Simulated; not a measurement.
# BeTe: band edges against volume, part 2 of 4

Aim: follow the gap, extrema and masses of BeTe with volume. The cell was relaxed beforehand at this level; its volume lies 6.0 % under that of the starting entry.

DFT LDA, scalar-relativistic, plane waves, PAW.

So far, gap on the ground-state mesh (eV): step 2 (tighter thresholds) 2.06.

## 3. Another volume, V/V0 1.06

The geometry is relaxed under the constraints or the target pressure that the input names.

The next volume of the series.

The cell differs from the one that the last finished run ended in (a 3.911 → 3.988 Å, b 3.911 → 3.988 Å, c 6.463 → 6.590 Å).

File input.yaml:

```yaml
crystal:
  lattice:
    - [3.9882056124, 0.0, 0.0]
    - [-1.9941028062, 3.4538873758, 0.0]
    - [0.0, 0.0, 6.5900857456]
  atoms:
    - { symbol: Be, position: [0.6666666667, 0.3333333333, 0.5008167207] }
    - { symbol: Be, position: [0.3333333333, 0.6666666667, 0.0008167207] }
    - { symbol: Te, position: [0.6666666667, 0.3333333333, 0.8741842793] }
    - { symbol: Te, position: [0.3333333333, 0.6666666667, 0.3741842793] }
kpoints:
  mp_grid: { grid: [9, 9, 4] }
hamiltonian:
  xc: lda
scf:
  occupations: { method: gaussian, width: 0.02 }
output:
  forces: true
  stress: true
  eigenvalues: true
  write_density: true
  write_potential: true
  elf: true
  volumetric_format: npy
relax:
  adjacent_minimum: "off"
  f_tol: 0.001
  max_steps: 60
  cell: { stress_tol: 0.02, fix: [volume] }
```

On the command line:

```bash
> dft run input.yaml --threads 4 --pin off --max-ram 8192MiB --backend cpu --events-out ev --progress --plain --runs-dir out
```

Numbers of over 12 decimals in the logs are rounded to 6 here.

Output:

```text
[...]
Crystal: 4 atoms, lattice volume = 90.777 Å³
Basis set: ecut = 420 eV, 1763 PW (Γ)
Bands: 22, of which v1, the nominal top of the filled ones, is band 18 counted from 1 (17 counted from 0)
Symmetry: 12 space group operations
[...]
k-points: 36 of 324 (time reversal used)
[...]
SCF iter   1: F=—  HF=-13832.237278 eV  |F-HF|=—  |Δ(HF+E_count)|=         —  Δρ=4.88e-3  dr2=1.69e-2  ethr=1.77e-3  ⟨swp⟩=8.0  Hψ=4263  notcnv=0
[...]
SCF iter   6: F=-13832.231207 eV  HF=-13832.231207 eV  |F-HF|=5.07e-9  |Δ(HF+E_count)|=   1.88e-7  Δρ=5.86e-6  dr2=4.29e-8  ethr=2.78e-10  ⟨swp⟩=8.2  Hψ=5761  notcnv=0
SCF 1 converged in 6 iterations: F = -13832.231207 eV  dr2 = 4.29e-8
[...]
relax step   1: F+E_penalty+E_count = -13832.23120736 eV  Δ(F+E_penalty+E_count) = +0.000e0 eV  max|allowed force component| = 1.285e-2 eV/Å  Δτ_max = 0.0000 Å  P = -3.298 GPa  Ω = 90.777 Å³  fix = [volume]  reactions: volume -3.298 GPa  (6 SCF iters, dr2 threshold 1.00e-7 eV, accepted)
Basis set: ecut = 420 eV, 1761 PW (Γ)
[...]
SCF iter   4: F=-13832.231165 eV  HF=-13832.231165 eV  |F-HF|=1.13e-9  |Δ(HF+E_count)|=   7.16e-9  Δρ=2.64e-6  dr2=5.47e-9  ethr=2.87e-11  ⟨swp⟩=8.6  Hψ=5004  notcnv=0
SCF 2 converged in 4 iterations: F = -13832.231165 eV  dr2 = 5.47e-9
relax step   2: F+E_penalty+E_count = -13832.23116470 eV  Δ(F+E_penalty+E_count) = +4.266e-5 eV  max|allowed force component| = 1.447e-2 eV/Å  Δτ_max = 0.0032 Å  P = -3.291 GPa  Ω = 90.777 Å³  fix = [volume]  (4 SCF iters, dr2 threshold 1.03e-8 eV, rejected (line search))
[...]
SCF iter   6: F=-13832.231259 eV  HF=-13832.231259 eV  |F-HF|=3.64e-12  |Δ(HF+E_count)|=    0.00e0  Δρ=6.64e-8  dr2=3.81e-12  ethr=1.00e-12  ⟨swp⟩=6.0  Hψ=3438  notcnv=0
SCF 3 converged in 6 iterations: F = -13832.231259 eV  dr2 = 3.81e-12
[...]
relax step   3: F+E_penalty+E_count = -13832.23125941 eV  Δ(F+E_penalty+E_count) = -5.205e-5 eV  max|allowed force component| = 3.225e-4 eV/Å  Δτ_max = 0.0014 Å  P = -3.295 GPa  Ω = 90.777 Å³  energy of the carried Pulay correction = +4.318e-16 eV  fix = [volume]  reactions: volume -3.295 GPa  (6 SCF iters, accepted)
[...]
SCF iter   4: F=-13832.231257 eV  HF=-13832.231257 eV  |F-HF|=9.09e-12  |Δ(HF+E_count)|=  7.28e-12  Δρ=5.81e-8  dr2=2.39e-12  ethr=1.00e-12  ⟨swp⟩=6.5  Hψ=3723  notcnv=0
SCF 4 converged in 4 iterations: F = -13832.231257 eV  dr2 = 2.39e-12
relax step   4: F+E_penalty+E_count = -13832.23125691 eV  Δ(F+E_penalty+E_count) = +2.506e-6 eV  max|allowed force component| = 3.221e-4 eV/Å  Δτ_max = 0.0000 Å  P = -3.295 GPa  Ω = 90.777 Å³  fix = [volume]  reactions: volume -3.295 GPa  stress off target by 1.98e-3 GPa on what of the cell is left free  SCF on the basis re-selected at this cell (its energy is not comparable with the rows above)  (4 SCF iters)
[...]
SCF converged after 4 iterations
Free energy (F): -13832.231257 eV
[...]
Internal energy: -13832.231257 eV  (E = F + TS)
E sigma→0 (E₀):  -13832.231257 eV
Fermi energy:    8.136230 eV
[...]
--- Forces (eV/Å), atoms counted from 1 ---
  atom   1  Be     0.00000000     0.00000000     0.00032230
  atom   2  Be     0.00000000    -0.00000000     0.00032230
  atom   3  Te     0.00000000    -0.00000000    -0.00032198
  atom   4  Te     0.00000000     0.00000000    -0.00032198
  max |Σ_I F_I| component: 6.27e-7 eV/Å
--- Stress (GPa, compression-positive) ---
       -3.294062       0.000000      -0.000000
        0.000000      -3.294062       0.000000
       -0.000000       0.000000      -3.297033
  P = ⅓ Tr σ = -3.2951 GPa (-32.951 kbar)
--- Band table (eV; the first three rows and the last of 36) ---
  k-point 0: bands = [... 14 lower, 5.8255, 6.8469, 7.0253, 7.0253, 9.7341, 10.4059, 10.4214, 10.4214]
  k-point 1: bands = [... 14 lower, 5.9644, 5.9644, 6.7970, 6.7970, 9.8534, 10.6288, 10.6629, 10.6629]
  k-point 2: bands = [... 14 lower, 6.3394, 6.3394, 6.3394, 6.3394, 10.1901, 10.1901, 11.2467, 11.2467]
  k-point 35: bands = [... 14 lower, 3.1943, 3.1943, 5.3483, 5.3483, 10.2692, 10.2692, 11.8104, 11.8104]
--- Relaxed structure (3 steps of the walk, 2 accepted, 1 SCFs on fresh bases) ---
[...]
cell:  # Å, volume = 90.7772 Å³
    - [3.989655, 0.0, 0]
    - [-1.994828, 3.455143, 0]
    - [0, 0.0, 6.585298]
  atoms:
    - { symbol: Be, position: [0.666667, 0.333333, 0.500598] }
    - { symbol: Be, position: [0.333333, 0.666667, 0.000597835] }
    - { symbol: Te, position: [0.666667, 0.333333, 0.874403] }
    - { symbol: Te, position: [0.333333, 0.666667, 0.374403] }
```

Wall time 13 s (4 threads of Arm Neoverse N1, shared host); peak memory 0.39 GiB; 48 s of CPU time.

Little changed from the start: no atom moved by 0.005 Å and no cell edge by 0.1 %.

Numbers from this step:

| Quantity | Value |
| --- | --- |
| free energy | -13832.2313 eV |
| pressure | -3.295 GPa |
| energy per atom | -3458.0578 eV |
| volume per atom | 22.69 Å³ |
| CBM k | 0, 0.4444, 0 |
| gap on the ground-state mesh | 2.222 eV |
| direct gap on the ground-state mesh | 2.709 eV |

Electrostatic potential energy in the ac plane at fractional y = 0.333, with atoms of Be and Te within 0.2 Å of it. With pseudopotentials it is smooth inside the atoms' cores, unlike the true potential.

Values in eV, 23 rows by 14 columns, each cell a mean:
```
  7   8   8   8   8   5  -4 -11   0   9   5  -8  -8   2
  7   8   9   9   8   2  -9  -1  21  25  23   8 -11  -2
  7   9  10   9   8   1 -11   6  25  25  25  17  -9  -4
  7  10  10  10   8   2 -10   0  22  25  25  10 -11  -2
  8  10  11  10   9   5  -4 -10   1  11   7  -7  -8   2
 10  11  11  11  10   8   4  -6 -10 -11 -11  -8   1   7
 10  11  11  11  11  10   8   4   0  -2  -1   3   7   9
 11  11  11  11  11  10   9   7   5   4   4   6   8  10
 10  11  11  11  11  10   8   5   1  -2  -1   4   7   9
 10  10  10  10  10   9   6  -2 -14 -20 -18  -7   4   8
  9   9   9   9   9   8   4 -10 -21 -22 -22 -16   1   7
  8   7   7   7   7   7   4 -11 -22 -22 -22 -17   0   6
  6   5   4   4   6   6   5  -5 -17 -21 -20  -9   3   6
  6   3   1   2   4   7   6   3  -3  -8  -6   1   6   7
  6   3   1   1   4   7   8   7   6   5   5   7   8   8
  7   5   3   4   6   8   9   9   9   9   9   9   9   9
  8   7   6   7   8   9  10  10  10  10  10  11  10  10
 10   9   9   9   9  10  11  11  11  11  11  11  11  10
 10  10  10  10  10  11  11  11  11  11  11  11  11  11
 10  10  10  10  10  11  11  11  10  10  10  10  11  11
 10   9   9   9  10  10  10   9   8   8   8   9  10  10
  9   9   8   8   9   9   8   5   2   0   1   4   7   9
  8   8   8   8   8   7   5  -4 -10 -12 -11  -7   2   7
```
Columns run along a (4.0 Å; values clipped at the 3rd and 97th percentile), rows up along c (6.6 Å). Atoms in or near the plane, at fractional coordinates: Be at (0.67, 0.50), Te at (0.67, 0.87).

ELF in the ac plane at fractional y = 0.333, with atoms of Be and Te within 0.2 Å of it. It is the smooth field of the valence electrons, not physical close to the nuclei.

Ten even steps from '0' (0.00) to '9' (0.87), each cell a mean:
```
75347875323467
75347763100257
75246752000156
64235653100256
52114665322456
41013566656666
20001468888875
10001258999863
11111236788642
33333333222233
66556652000145
77677773000267
87677885100478
77667886312578
76666765322467
66666653212346
56665431100124
45554310000012
23443100000001
12222111121111
22222234455433
43224566666666
64235776555677
```
Columns run along a (4.0 Å), rows up along c (6.6 Å). Atoms in or near the plane, at fractional coordinates: Be at (0.67, 0.50), Te at (0.67, 0.87).

Valence density in the ac plane at fractional y = 0.333, with atoms of Be and Te within 0.2 Å of it. It is the smooth field of the valence electrons, not physical close to the nuclei.

Ten steps, logarithmic in the rise over the least value, from '0' (0 e/Å³) to '9' (15 e/Å³), each cell a mean:
```
11011234676532
11111236898743
11011237999743
10001236899742
10000124677532
00000123344321
00000012233211
00000011222110
00000011122110
00000011111110
11111111101111
11111111100111
22222111111111
22222211111111
22222111101111
11221110000001
11111000000000
00110000000000
00000000000000
00000000000000
00000000111100
00000111222211
10001122333321
```
Columns run along a (4.0 Å), rows up along c (6.6 Å). Atoms in or near the plane, at fractional coordinates: Be at (0.67, 0.50), Te at (0.67, 0.87).

## 4. Band mesh and path, band mesh 12×12×6, V/V0 1.06

Transport needs the bands over the whole zone. They are solved at fixed density on 12×12×6 points, with empty bands.

File input.yaml:

```yaml
crystal:
  lattice:
    - [3.989655023, 0.0, 0.0]
    - [-1.9948275115, 3.4551426023, 0.0]
    - [0.0, 0.0, 6.5852983615]
  atoms:
    - { symbol: Be, position: [0.6666666667, 0.3333333333, 0.5005978352] }
    - { symbol: Be, position: [0.3333333333, 0.6666666667, 0.0005978352] }
    - { symbol: Te, position: [0.6666666667, 0.3333333333, 0.8744031648] }
    - { symbol: Te, position: [0.3333333333, 0.6666666667, 0.3744031648] }
kpoints:
  mp_grid: { grid: [9, 9, 4] }
  band_path:
    path:
      - [[0.0, 0.0, 0.0], [0.5, 0.0, 0.0], [0.33333333, 0.33333333, 0.0], [0.0, 0.0, 0.0], [0.0, 0.0, 0.5], [0.5, 0.0, 0.5], [0.33333333, 0.33333333, 0.5], [0.0, 0.0, 0.5]]
      - [[0.5, 0.0, 0.5], [0.5, 0.0, 0.0]]
      - [[0.33333333, 0.33333333, 0.5], [0.33333333, 0.33333333, 0.0]]
    npoints: 8
hamiltonian:
  xc: lda
scf:
  occupations: { method: gaussian, width: 0.01 }
  n_extra_bands: 10
output:
  eigenvalues: true
  boltztrap: { nscf_kmesh: [12, 12, 6] }
checkpoint:
  read: start.run
  write: ck
  compress: false
  write_wavefunctions: false
  write_every: 100000
```

Output:

```text
[...]
Crystal: 4 atoms, lattice volume = 90.777 Å³
Basis set: ecut = 420 eV, 1763 PW (Γ)
Bands: 28, of which v1, the nominal top of the filled ones, is band 18 counted from 1 (17 counted from 0)
Symmetry: 12 space group operations
[...]
k-points: 36 of 324 (time reversal used)
[...]
SCF iter   3: F=-13832.231257 eV  HF=-13832.231257 eV  |F-HF|=3.47e-10  |Δ(HF+E_count)|=  4.53e-10  Δρ=1.02e-6  dr2=5.33e-10  ethr=3.51e-12  ⟨swp⟩=1.0  Hψ=2594  notcnv=0
SCF 1 converged in 3 iterations: F = -13832.231257 eV  dr2 = 5.33e-10
[...]
NSCF: frozen V_eff on 75 k-points
[...]
SCF converged after 3 iterations
Free energy (F): -13832.231257 eV
[...]
Internal energy: -13832.231257 eV  (E = F + TS)
E sigma→0 (E₀):  -13832.231257 eV
Fermi energy:    8.136303 eV
[...]
--- Band table (eV; the first three rows and the last of 36) ---
  k-point 0: bands = [... 14 lower, 5.8255, 6.8469, 7.0253, 7.0253, 9.7341, 10.4059, 10.4214, 10.4214, ... 6 higher]
  k-point 1: bands = [... 14 lower, 5.9644, 5.9644, 6.7970, 6.7970, 9.8534, 10.6288, 10.6629, 10.6629, ... 6 higher]
  k-point 2: bands = [... 14 lower, 6.3394, 6.3394, 6.3394, 6.3394, 10.1901, 10.1901, 11.2467, 11.2467, ... 6 higher]
  k-point 35: bands = [... 14 lower, 3.1943, 3.1943, 5.3483, 5.3483, 10.2692, 10.2692, 11.8104, 11.8104, ... 6 higher]
```

It took 12 s on 4 threads; peak memory 0.39 GiB; 48 s of CPU time.

The electronic bands at the labelled points (eV, zero at the Fermi level of the run; v1 is the highest filled band, c1 the lowest empty one):

```tsv
point	v4	v3	v2	v1	c1	c2	c3	c4
Γ	-2.31	-1.29	-1.11	-1.11	1.60	2.27	2.29	2.29
halfway	-3.67	-3.17	-2.07	-1.77	1.52	2.90	3.06	3.21
M	-4.87	-3.75	-3.43	-2.30	1.09	2.60	3.12	3.41
halfway	-4.79	-4.43	-3.54	-3.18	1.75	2.56	3.97	4.47
K	-5.41	-4.04	-4.04	-3.97	1.18	4.80	4.80	5.25
halfway	-4.34	-3.42	-2.38	-2.25	2.41	2.70	3.15	3.47
Γ	-2.31	-1.29	-1.11	-1.11	1.60	2.27	2.29	2.29
halfway	-2.17	-2.17	-1.34	-1.34	1.72	2.49	2.53	2.53
A	-1.80	-1.80	-1.80	-1.80	2.05	2.05	3.11	3.11
halfway	-3.38	-3.38	-2.58	-2.58	1.87	1.87	3.65	3.65
L	-3.16	-3.16	-3.14	-3.14	1.33	1.33	2.33	2.33
halfway	-4.17	-4.17	-2.89	-2.89	1.91	1.91	3.27	3.27
H	-4.94	-4.94	-2.79	-2.79	2.13	2.13	3.67	3.67
halfway	-3.43	-3.43	-3.05	-3.05	2.65	2.65	3.34	3.34
A	-1.80	-1.80	-1.80	-1.80	2.05	2.05	3.11	3.11
jump to L	-3.16	-3.16	-3.14	-3.14	1.33	1.33	2.33	2.33
halfway	-4.22	-3.58	-3.01	-2.59	1.24	1.50	2.94	3.65
M	-4.87	-3.75	-3.43	-2.30	1.09	2.60	3.12	3.41
jump to H	-4.94	-4.94	-2.79	-2.79	2.13	2.13	3.67	3.67
halfway	-5.42	-4.31	-3.39	-3.39	1.91	3.17	3.17	5.33
K	-5.41	-4.04	-4.04	-3.97	1.18	4.80	4.80	5.25
```

On this path the gap is indirect, 2.20 eV, with the valence top at Γ and the conduction bottom at M. The least direct gap is 2.71 eV.

## 5. Curvature at the band edges, V/V0 1.06

Central differences along 13 directions give the curvature at each extremum. Two step lengths are used, which the caption names.

input.yaml, the sections that differ from step 4:

```yaml
kpoints:
  mp_grid: { grid: [9, 9, 4] }
output:
  eigenvalues: true
  eigenstates:
    kpoints:
      - [0.0, -0.5, 0.0]
      - [0.005079787, -0.502539893, 0.0]
      - [0.0, -0.495600776, 0.0]
      - [0.0, -0.5, 0.008384662]
      - [0.003591952, -0.498685254, 0.0]
      - [0.003591952, -0.504906697, 0.0]
      - [0.003591952, -0.501795976, 0.005928852]
      - [0.003591952, -0.501795976, -0.005928852]
      [... 204 more points cut here ...]
# crystal, hamiltonian, scf, checkpoint: as in step 4
```

Output:

```text
[...]
Crystal: 4 atoms, lattice volume = 90.777 Å³
Basis set: ecut = 420 eV, 1763 PW (Γ)
Bands: 28, of which v1, the nominal top of the filled ones, is band 18 counted from 1 (17 counted from 0)
Symmetry: 12 space group operations
[...]
k-points: 36 of 324 (time reversal used)
[...]
SCF iter   3: F=-13832.231257 eV  HF=-13832.231257 eV  |F-HF|=3.47e-10  |Δ(HF+E_count)|=  4.53e-10  Δρ=1.02e-6  dr2=5.33e-10  ethr=3.51e-12  ⟨swp⟩=1.0  Hψ=2594  notcnv=0
SCF 1 converged in 3 iterations: F = -13832.231257 eV  dr2 = 5.33e-10
[...]
SCF converged after 3 iterations
Free energy (F): -13832.231257 eV
[...]
Internal energy: -13832.231257 eV  (E = F + TS)
E sigma→0 (E₀):  -13832.231257 eV
Fermi energy:    8.136303 eV
[...]
--- Band table (eV; the first three rows and the last of 36) ---
  k-point 0: bands = [... 14 lower, 5.8255, 6.8469, 7.0253, 7.0253, 9.7341, 10.4059, 10.4214, 10.4214, ... 6 higher]
  k-point 1: bands = [... 14 lower, 5.9644, 5.9644, 6.7970, 6.7970, 9.8534, 10.6288, 10.6629, 10.6629, ... 6 higher]
  k-point 2: bands = [... 14 lower, 6.3394, 6.3394, 6.3394, 6.3394, 10.1901, 10.1901, 11.2467, 11.2467, ... 6 higher]
  k-point 35: bands = [... 14 lower, 3.1943, 3.1943, 5.3483, 5.3483, 10.2692, 10.2692, 11.8104, 11.8104, ... 6 higher]
```

The job ended after 21 s (4 threads; peak memory 0.5 GiB).

Numbers from this step:

```yaml
gap: 2.197 eV
least_direct_gap_at_the_extrema: 2.709 eV
```

Principal masses from central differences at 0.008 and 0.03 1/Å; none where several bands meet, where no mass tensor could be fitted or where the gap at the point is too small for a parabola. Band extrema:

```tsv
band	point	k1	k2	k3	valleys in the zone	degeneracy	E - E_VBM (eV)	direct gap there (eV)	m1 (m_e)	m2 (m_e)	m3 (m_e)	DOS mass of one valley (m_e)	conductivity mass (m_e)	non-parabolicity (1/eV)
conduction	M	0	-0.5	0	3	1	2.197	3.385	0.147	1.34	1.54	0.672	0.365	-
conduction	K	0.3333	0.3333	0	2	1	2.287	5.142	0.273	0.465	0.465	0.39	0.377	-
conduction	Γ	0	0	0	1	1	2.709	2.709	0.192	0.192	1.77	0.403	0.273	-
valence	Γ	0	0	0	1	2	0	2.709	-	-	-	-	-	-
```

Cartesian directions of the cell. Directional masses, by row:

```tsv
band	point	branch from the edge	offset from the edge (eV)	m along 100 (m_e)	m along 010 (m_e)	m along 001 (m_e)	m along 110 (m_e)	m along 101 (m_e)	m along 011 (m_e)	m along 111 (m_e)
conduction	M	1	0	0.147	1.54	1.34	0.268	0.265	1.44	0.366
conduction	K	1	0	0.465	0.465	0.273	0.465	0.344	0.344	0.377
conduction	Γ	1	0	0.192	0.192	1.79	0.192	0.346	0.346	0.273
valence	Γ	1	0	0.904	0.912	0.844	0.908	0.874	0.875	0.885
valence	Γ	2	0	0.157	0.157	0.844	0.157	0.265	0.265	0.215
```

The band alignment (eV, zero at the valence-band maximum):

```tsv
	energy (eV)
conduction M	2.20
conduction K	2.29
conduction Γ	2.71
valence Γ	0.00
valence Γ	0.00
```

At V/V0 = 1.06 the gap is 2.20 eV, from Γ to M.

## 6. Another volume, V/V0 1.03

The next volume of the series.

The cell differs from the one that the last finished run ended in (a 3.990 → 3.950 Å, b 3.990 → 3.950 Å, c 6.585 → 6.527 Å).

File input.yaml:

```yaml
crystal:
  lattice:
    - [3.9502203937, 0.0, 0.0]
    - [-1.9751101969, 3.4209912115, 0.0]
    - [0.0, 0.0, 6.5273192104]
  atoms:
    - { symbol: Be, position: [0.6666666667, 0.3333333333, 0.5008167207] }
    - { symbol: Be, position: [0.3333333333, 0.6666666667, 0.0008167207] }
    - { symbol: Te, position: [0.6666666667, 0.3333333333, 0.8741842793] }
    - { symbol: Te, position: [0.3333333333, 0.6666666667, 0.3741842793] }
kpoints:
  mp_grid: { grid: [9, 9, 4] }
hamiltonian:
  xc: lda
scf:
  occupations: { method: gaussian, width: 0.02 }
output:
  forces: true
  stress: true
  eigenvalues: true
relax:
  adjacent_minimum: "off"
  f_tol: 0.001
  max_steps: 60
  cell: { stress_tol: 0.02, fix: [volume] }
```

Output:

```text
[...]
Crystal: 4 atoms, lattice volume = 88.208 Å³
Basis set: ecut = 420 eV, 1761 PW (Γ)
Bands: 22, of which v1, the nominal top of the filled ones, is band 18 counted from 1 (17 counted from 0)
Symmetry: 12 space group operations
[...]
k-points: 36 of 324 (time reversal used)
[...]
--- Relaxed structure (3 steps of the walk, 2 accepted, 1 SCFs on fresh bases) ---
[...]
cell:  # Å, volume = 88.2080 Å³
    - [3.950975, 2.887307805089603e-11, 0]
    - [-1.975488, 3.421645, 0]
    - [0, 0, 6.524825]
  atoms:
    - { symbol: Be, position: [0.666667, 0.333333, 0.500703] }
    - { symbol: Be, position: [0.333333, 0.666667, 0.000703349] }
    - { symbol: Te, position: [0.666667, 0.333333, 0.874298] }
    - { symbol: Te, position: [0.333333, 0.666667, 0.374298] }
[key lines of the parts left out:]
SCF converged after 4 iterations
Free energy (F): -13832.272176 eV
Fermi energy:    8.505090 eV
P = ⅓ Tr σ = -1.7699 GPa (-17.699 kbar)
```

It took 12 s on 4 threads; peak memory 0.37 GiB; 46 s of CPU time.

Little changed from the start: no atom moved by 0.005 Å and no cell edge by 0.1 %.

## 7. Bands over the whole zone, band mesh 12×12×6, V/V0 1.03

File input.yaml:

```yaml
crystal:
  lattice:
    - [3.9509754284, 0.0, 0.0]
    - [-1.9754877142, 3.4216450907, 0.0]
    - [0.0, 0.0, 6.5248246965]
  atoms:
    - { symbol: Be, position: [0.6666666667, 0.3333333333, 0.5007033494] }
    - { symbol: Be, position: [0.3333333333, 0.6666666667, 0.0007033494] }
    - { symbol: Te, position: [0.6666666667, 0.3333333333, 0.8742976506] }
    - { symbol: Te, position: [0.3333333333, 0.6666666667, 0.3742976506] }
kpoints:
  mp_grid: { grid: [9, 9, 4] }
  band_path:
    path:
      - [[0.0, 0.0, 0.0], [0.5, 0.0, 0.0], [0.33333333, 0.33333333, 0.0], [0.0, 0.0, 0.0], [0.0, 0.0, 0.5], [0.5, 0.0, 0.5], [0.33333333, 0.33333333, 0.5], [0.0, 0.0, 0.5]]
      - [[0.5, 0.0, 0.5], [0.5, 0.0, 0.0]]
      - [[0.33333333, 0.33333333, 0.5], [0.33333333, 0.33333333, 0.0]]
    npoints: 8
hamiltonian:
  xc: lda
scf:
  occupations: { method: gaussian, width: 0.01 }
  n_extra_bands: 10
output:
  eigenvalues: true
  boltztrap: { nscf_kmesh: [12, 12, 6] }
checkpoint:
  read: start.run
  write: ck
  compress: false
  write_wavefunctions: false
  write_every: 100000
```

Output:

```text
[...]
Crystal: 4 atoms, lattice volume = 88.208 Å³
Basis set: ecut = 420 eV, 1761 PW (Γ)
Bands: 28, of which v1, the nominal top of the filled ones, is band 18 counted from 1 (17 counted from 0)
Symmetry: 12 space group operations
[...]
k-points: 36 of 324 (time reversal used)
[...]
--- Band table (eV; the first three rows and the last of 36) ---
  k-point 0: bands = [... 14 lower, 6.1631, 7.2197, 7.4169, 7.4169, 10.1927, 10.7771, 10.7771, 10.8685, ... 6 higher]
  k-point 1: bands = [... 14 lower, 6.3073, 6.3073, 7.1762, 7.1762, 10.3098, 11.0274, 11.0274, 11.0592, ... 6 higher]
  k-point 2: bands = [... 14 lower, 6.6975, 6.6975, 6.6975, 6.6975, 10.6391, 10.6391, 11.6290, 11.6290, ... 6 higher]
  k-point 35: bands = [... 14 lower, 3.4217, 3.4217, 5.6623, 5.6623, 10.6726, 10.6726, 12.1666, 12.1666, ... 6 higher]
[key lines of the parts left out:]
SCF converged after 3 iterations
Free energy (F): -13832.272176 eV
Fermi energy:    8.505166 eV
```

Run time: 12 s. Hardware: 4 threads; peak memory 0.38 GiB.

[end of part 2 of 4]

[Launcher and loader lines and one remark on files are left out of these logs.]

[Logs are printed without paths, hosts, clocks, repeated set-up lines and the standing remarks that a program may print on its own settings, such as how far it seeks lower states.]

[Hosts, paths, dates, database ids (printed as entryN), source tags and the programs' standing remarks are cut or masked in the printed files.]
